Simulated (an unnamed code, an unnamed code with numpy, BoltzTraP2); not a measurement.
# BaC2: deformation potentials from strained cells, part 2 of 2

Aim: how do the band edges of BaC2 move and split under small strains? The cell was relaxed beforehand at this level; its volume lies 7.0 % under that of the starting entry.

unnamed code; DFT PBEsol, scalar-relativistic, plane waves, PAW.

So far. Step 5 (Strained cell: uniform, -0.5 %): The pressure is 0.85 GPa.

**8. Strained cell: along z, +0.5 % (continued)**

From the run's Fermi level; bands 1 to 9 are filled. Levels at the listed points:

| k1 | k2 | k3 | band 7 (eV) | band 8 (eV) | band 9 (eV) | band 10 (eV) | band 11 (eV) | band 12 (eV) |
| --- | --- | --- | --- | --- | --- | --- | --- | --- |
| 0 | 0 | 0 | -2.763 | -1.459 | -1.459 | 0.6038 | 0.6038 | 4.612 |
| 0.5 | 0.5 | 0.5 | -3.854 | -3.854 | -0.6038 | 6.001 | 6.001 | 6.911 |

The relaxation ends 0.4 meV an atom lower, with a largest force component of 0.0011 eV/Å.

**9. Strained cell: along z, -0.5 %**

The same strain reversed: the difference of the two runs gives the linear term.

The cell differs from the one that the last finished run ended in (a 3.833 → 3.818 Å, b 3.833 → 3.818 Å, c 3.833 → 3.818 Å, α 83.1 → 83.5°, β 83.1 → 83.5°, γ 83.1 → 83.5°).

input.yaml

```yaml
crystal:
  lattice:
    - [2.5416956291, 1.4674486557, 2.4416120695]
    - [-2.5416956291, 1.4674486557, 2.4416120695]
    - [0.0, -2.9348973113, 2.4416120695]
  atoms:
    - { symbol: Ba, position: [1.0, 0.0, 0.0] }
    - { symbol: C, position: [0.5859284659, 0.5859284659, 0.5859284659] }
    - { symbol: C, position: [0.4140715341, 0.4140715341, 0.4140715341] }
kpoints:
  mp_grid: { grid: [6, 6, 6] }
hamiltonian:
  xc: pbesol
scf:
  occupations: { method: gaussian, width: 0.01 }
  n_extra_bands: 7
output:
  forces: true
  stress: true
  eigenvalues: true
  eigenstates: { kpoints: [[0.0, 0.0, 0.0], [0.5, 0.5, 0.5]] }
  write_potential: true
  volumetric_format: npy
relax:
  adjacent_minimum: "off"
  f_tol: 0.002
  max_steps: 30
```

Run with:

```
$ dft run input.yaml --threads 2 --pin off --max-ram 5120MiB --backend cpu --events-out ev --progress --plain --runs-dir out
```

Numbers of over 12 decimals in the logs are rounded to 6 here.

Output:

```text
[...]
Crystal: 3 atoms, lattice volume = 54.640 Å³
Basis set: ecut = 420 eV, 1071 PW (Γ), exchange–correlation on 54×54×54 points (8 copies of the dense FFT grid, shifted against one another)
Bands: 16, of which v1, the nominal top of the filled ones, is band 9 counted from 1 (8 counted from 0)
Symmetry: 12 space group operations
[...]
k-point 31: bands = [... 5 lower, 2.5584, 4.3718, 4.3718, 7.6701, 14.2648, 14.2648, 15.2228, 15.2228, ... 3 higher]
--- Relaxed structure (4 steps of the walk, 4 accepted, 0 SCFs on fresh bases) ---
  F+E_penalty+E_count = -6355.44082923 eV   max|allowed force component| = 8.865e-4 eV/Å
  atoms:
    - { symbol: Ba, position: [1.000000, 0.0, 0.0] }
    - { symbol: C, position: [0.586332, 0.586332, 0.586332] }
    - { symbol: C, position: [0.413668, 0.413668, 0.413668] }
[key lines of the parts left out:]
SCF converged after 6 iterations
Free energy (F): -6355.440829 eV
Fermi energy:    8.247863 eV
P = ⅓ Tr σ = 0.3339 GPa (3.339 kbar)
```

It took 3.7 s on 2 threads of Arm Neoverse V2, shared host; peak memory 0.32 GiB; 7 s of CPU time.

From the run's Fermi level; bands 1 to 9 are filled. Levels at the listed points:

| k1 | k2 | k3 | band 7 (eV) | band 8 (eV) | band 9 (eV) | band 10 (eV) | band 11 (eV) | band 12 (eV) |
| --- | --- | --- | --- | --- | --- | --- | --- | --- |
| 0 | 0 | 0 | -2.754 | -1.436 | -1.436 | 0.5778 | 0.5778 | 4.724 |
| 0.5 | 0.5 | 0.5 | -3.876 | -3.876 | -0.5777 | 6.017 | 6.017 | 6.975 |

The relaxation ends 0.4 meV an atom lower, with a largest force component of 8.9e-4 eV/Å.

**10. Deformation potentials**

Levels of different cells share no zero. Differences between bands need none; single edges are taken against the potential at the nuclei.

This step: DFT PBEsol, scalar-relativistic, plane waves, PAW (unnamed code with numpy post-processing).

Numbers from this step:

```
modulus for uniform scaling (Voigt)     : 54.6 GPa
conduction volume potential             : 4.022 eV, from the electrostatic potential at the nuclei
valence volume potential                : 0.913 eV, from the electrostatic potential at the nuclei
longitudinal constants                  : 86.2, 86.2, 127.9 GPa, along x, y and z of the run's Cartesian frame, ions relaxed
effective acoustic potentials           : 4.83, 0.91 eV, electrons and holes, as the scattering model takes them: the volume part, with a shear part where a uniaxial potential or b and d were obtained; below cubic symmetry the r.m.s. over the strain directions that were run, each counted once
bulk modulus                            : 52.7 GPa
volume deformation potential of the gap : 3.109 eV, dE_gap/dlnV
pressure coefficient of the gap         : -51.6 meV/GPa
```

Central differences at +-0.005; hydro per unit volume strain; mean over a degenerate set; potential at the nuclei: smooth potential under a Gaussian of 0.2 Å, mean over atoms; neither reference gives absolute potentials. Deformation, by row:

| strain | band | point | kx (Å⁻¹) | ky (Å⁻¹) | kz (Å⁻¹) | dE/d(strain), from the electrostatic potential at the nuclei (eV) | the same from the deepest semicore band (eV) | lowest branch less the mean (eV) | highest branch less the mean (eV) |
| --- | --- | --- | --- | --- | --- | --- | --- | --- | --- |
| hydro | conduction | Γ | 0 | 0 | 0 | 4.022 | - | 0 | 0 |
| hydro | valence | T | 0 | 0 | -1.28 | 0.913 | - | - | - |
| xx | conduction | Γ | 0 | 0 | 0 | 3.006 | - | -0.89 | 0.89 |
| xx | valence | T | 0 | 0 | -1.28 | 0.96 | - | - | - |
| zz | conduction | Γ | 0 | 0 | 0 | 6.072 | - | 0 | 0 |
| zz | valence | T | 0 | 0 | -1.28 | 0.867 | - | - | - |

One per cent more volume, by uniform scaling, moves the gap of 1.18 eV by +31 meV.

**11. What came out**

```json
{
  "modulus for uniform scaling (Voigt)": "54.6 GPa",
  "conduction volume potential": "4.022 eV, from the electrostatic potential at the nuclei",
  "valence volume potential": "0.913 eV, from the electrostatic potential at the nuclei",
  "longitudinal constants": "86.2, 86.2, 127.9 GPa, along x, y and z of the run's Cartesian frame, ions relaxed",
  "effective acoustic potentials": "4.83, 0.91 eV, electrons and holes, as the scattering model takes them: the volume part, with a shear part where a uniaxial potential or b and d were obtained; below cubic symmetry the r.m.s. over the strain directions that were run, each counted once",
  "bulk modulus": "52.7 GPa",
  "volume deformation potential of the gap": "3.109 eV, dE_gap/dlnV",
  "pressure coefficient of the gap": "-51.6 meV/GPa"
}
```

What this shows: The gap changes by 3.11 eV per unit of uniform volume strain, and by -52 meV per GPa of hydrostatic pressure. Uniform shrinking of the cell narrows the gap. Pressure strains the axes unevenly, so the pressure coefficient follows from the strain along each axis and is not the volume potential over the bulk modulus. Differences between bands need no reference. Shifts of a single edge depend on the reference, and the one used here is not absolute. Spin–orbit coupling is left out, which can shift and split bands of the heavier elements. Below cubic symmetry pressure strains the axes unequally, so the pressure coefficient is built from the potentials along the axes and differs from −a/B.

[Launcher and loader lines and one remark on files are left out of these logs.]

[Logs are printed without paths, hosts, clocks, repeated set-up lines and the standing remarks that a program may print on its own settings, such as how far it seeks lower states.]

[Hosts, paths, dates, database ids (printed as entryN), source tags and the programs' standing remarks are cut or masked in the printed files.]
